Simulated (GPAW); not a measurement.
**BaAlGeH (P3m1): G0W0 with GPAW, start to end**

Wanted: ground state, empty states, screening and self-energy for BaAlGeH (P3m1).

Calculated with GPAW 26.7.0; LDA and many-body steps on it, plane waves.

This is a report of a sequence of runs, with most program output left out.

**1. Starting point**

The structure is trigonal, space group P3m1 (No. 156). The conventional cell has a = 4.345 Å, b = 4.345 Å, c = 5.216 Å, α = 90.00°, β = 90.00°, γ = 120.00°. Nearest to Ba lie 3 H at 2.60 Å. Nearest to Al lie 1 H at 1.73 Å and 3 Ge at 2.55 Å. Nearest to Ge lie 3 Al at 2.55 Å. Nearest to H lie 1 Al at 1.73 Å and 3 Ba at 2.60 Å. Farther neighbours are not listed.

The cell and positions come from the Crystallography Open Database and are kept as given unless a step says otherwise. Spin-orbit coupling is left out unless a step names it.

**2. Ground state**

This step: GPAW 26.7.0; DFT, LDA, plane waves, PAW.

The ground-state density comes first.

Contents of run.py:

```python
import json
import numpy as np
from gpaw.mpi import world
from ase import Atoms
from gpaw import GPAW, PW, FermiDirac

atoms = Atoms(['Ba', 'Al', 'Ge', 'H'],
    cell=[[4.3448400000, 0.0000000000, 0.0000000000],
      [-2.1724200000, 3.7627418154, 0.0000000000],
      [0.0000000000, 0.0000000000, 5.2160600000]],
    scaled_positions=[[0.0000000000, 0.0000000000, 0.0000000000],
      [0.6666666667, 0.3333333333, 0.5395000000],
      [0.3333333333, 0.6666666667, 0.4551000000],
      [0.6666666667, 0.3333333333, 0.8703000000]],
    pbc=(True, True, True))
calc = GPAW(mode=PW(600),
    xc='LDA',
    kpts={'size': (6, 6, 6), 'gamma': True},
    occupations=FermiDirac(0.001),
    nbands=-8,
    convergence={'density': 1e-6, 'bands': -3},
    maxiter=100,
    txt='gs.txt')
atoms.calc = calc
res = {'energy': atoms.get_potential_energy()}
kpts = calc.get_ibz_k_points()
res['kpts'] = kpts
res['eigenvalues'] = [calc.get_eigenvalues(kpt=k) for k in range(len(kpts))]
res['n_electrons'] = calc.get_number_of_electrons()
calc.write('gs.gpw')

if world.rank == 0:
    with open('result.json', 'w') as f:
        json.dump(res, f, default=lambda x: x.tolist())
```

On the command line:

```sh
$ mpirun -n 4 gpaw python run.py
```

It took 8.2 s on 4 MPI ranks of Arm Neoverse V2, shared host; peak memory 0.72 GiB.

Numbers from this step:

| Property | Result |
| --- | --- |
| total energy | -17.36 eV |
| gap | 0.7563 eV |
| k of the valence top | 0, 0, 0.5 |
| k of the conduction bottom | 0.5, 0.5, 0.1667 |
| least direct gap | 1.260 eV |

The gap is indirect, with the least direct gap 0.50 eV higher.

**3. Empty states on the mesh, 3×3×2 mesh, 297 bands**

The sums over transitions need many empty states on a uniform mesh; this step solves for them.

Contents of run.py:

```python
import json
import numpy as np
from gpaw.mpi import world
from gpaw import GPAW

calc = GPAW('gs.gpw').fixed_density(kpts={'size': (3, 3, 2), 'gamma': True},
    parallel={'domain': 1, 'band': 1},
    txt='nscf.txt')
calc.diagonalize_full_hamiltonian(nbands=297)
calc.write('full.gpw', mode='all')
res = {}
kpts = calc.get_ibz_k_points()
res['kpts'] = kpts
res['eigenvalues'] = [calc.get_eigenvalues(kpt=k) for k in range(len(kpts))]
res['n_electrons'] = calc.get_number_of_electrons()

if world.rank == 0:
    with open('result.json', 'w') as f:
        json.dump(res, f, default=lambda x: x.tolist())
```

On the command line:

```sh
$ mpirun -n 4 gpaw python run.py
```

Run time: 52 s. Hardware: 4 MPI ranks; peak memory 2.7 GiB; 3.4 min of CPU time.

This step gave:

```yaml
gap: 1.069 eV
k_of_the_valence_top: 0, 0, 0.5
k_of_the_conduction_bottom: 0, 0, 0
least_direct_gap: 1.260 eV
k_points_computed: 6
lowest_point_of_the_top_converged_band_above_the_valence_top: 119.4783 eV
```

On this mesh the gap is 1.069 eV. The earlier step found 0.756 eV, so this mesh misses an edge.

**4. Screening and self-energy, 3×3×2 mesh, 133 bands, screening to 78 eV**

G0W0 replaces the xc potential by the self-energy, built once from these orbitals. Only a window of levels is corrected, while the sums run over the empty bands that the input names.

This step: G0W0 on LDA, plane waves, PAW.

Contents of run.py:

```python
import json
import numpy as np
from gpaw.mpi import world
from gpaw.response.g0w0 import G0W0

gw = G0W0('full.gpw',
    filename='gw',
    kpts=[0, 1],
    bands=(7, 11),
    ecut=78,
    nbands=133,
    integrate_gamma='WS',
    ppa=True)
gw.calculate()
res = {mode: {k: v for k, v in r.items() if k != 'sigma_eskwn'}
       for mode, r in gw.all_results.items()}

if world.rank == 0:
    with open('result.json', 'w') as f:
        json.dump(res, f, default=lambda x: x.tolist())
```

On the command line:

```sh
$ mpirun -n 4 gpaw python run.py
```

The job ended after 15 s (4 MPI ranks; peak memory 1.4 GiB).

This step gave:

```yaml
g0w0_gap_on_the_points_computed: 1.599 eV
least_direct_g0w0_gap_on_the_computed_points: 1.921 eV
z_at_the_valence_top: 0.7758
z_at_the_conduction_bottom: 0.7817
starting_gap_on_the_mesh: 1.069 eV
k_of_the_valence_top: 0, 0, 0.5
k_of_the_conduction_bottom: 0, 0, 0
```

The gap on the mesh goes from 1.07 eV to 1.60 eV, a correction of +0.53 eV. The start differs from the 0.76 eV found before because the two sample other k points.

Limits: finite bands, cutoff and mesh; no spin-orbit coupling; coarse k mesh. v1 is the top filled band, c1 the lowest empty one. Levels before and after the correction, in eV, zero at the valence-band top of each column:

```csv
,conduction bottom,valence top
Kohn-Sham,1.07,0.00
G0W0,1.60,0.00
```

```csv
,level,energy (eV)
Kohn-Sham,Γ v2-v1,-0.449
Kohn-Sham,Γ c1,1.069
Kohn-Sham,Γ c2,3.285
Kohn-Sham,(0 0 0.5) v2,-0.063
Kohn-Sham,(0 0 0.5) v1,0.000
Kohn-Sham,(0 0 0.5) c1,1.260
Kohn-Sham,(0 0 0.5) c2,1.896
G0W0,Γ v2-v1,-0.460
G0W0,Γ c1,1.599
G0W0,Γ c2,3.796
G0W0,(0 0 0.5) v2,-0.075
G0W0,(0 0 0.5) v1,0.000
G0W0,(0 0 0.5) c1,1.921
G0W0,(0 0 0.5) c2,2.377
```

**5. Where the time went**

Times are wall times on 4 MPI ranks of Arm Neoverse V2, shared host. The host was busy with other work, so they are no guide to cost.

```csv
step,time,share,memory (GiB)
ground state,8.2 s,11 %,0.72
empty states on the mesh,52 s,69 %,2.7
screening and self-energy,15 s,20 %,1.4
```

**6. Outcome**

```json
{
 "LDA gap": "0.76 eV, indirect",
 "G0W0 gap on the mesh": "1.60 eV",
 "G0W0 gap over the zone (rigid shift)": "1.29 eV",
 "GW settings": "3×3×2 mesh, 133 bands, screening to 78 eV, Godby-Needs plasmon pole",
 "known limits": "not at the basis limit; no spin-orbit coupling; coarse k mesh"
}
```

What this shows: G0W0 moves the gap on the mesh from 1.07 eV to 1.60 eV (+0.53 eV), with Z of 0.78 and 0.78 at the edges. The mesh misses the band edges by 0.31 eV in all; a rigid shift gives 1.29 eV for the zone. Only 2 of the mesh's irreducible points were corrected, so a valley elsewhere could overtake. The dearest step here is «empty states on the mesh». Bands and cutoff are finite, so the gap is not at the basis limit. The miss can reach some tenths of an eV and take either sign; the mesh is an error of its own. These stock PAW sets were not made for GW; the filled d or f shell of Ge lies in the frozen core, which bears on start and correction. In the G0W0 run levels were corrected at 2 k points alone, so a gap called «on the mesh» is the least over those, and an edge elsewhere would be missed. A denser mesh or path gives a starting gap of 0.76 eV: the GW mesh misses a band edge, so its gaps are not the fundamental one. The 3×3×2 mesh is coarse for this cell, which bears on the long-range parts of exchange and screening. The many-body steps are scalar-relativistic: spin-orbit coupling is not in them.

[Paths, hosts, dates, memory and timing lines, banners, echoed tables and standing remarks are left out of the program output.]

[Logs are printed without paths, hosts, clocks, repeated set-up lines and the standing remarks that a program may print on its own settings, such as how far it seeks lower states.]

[Runs of the session that timed out or met a known fault of the program may be left out.]

[Hosts, paths, dates, database ids (printed as entryN), source tags and the programs' standing remarks are cut or masked in the printed files.]
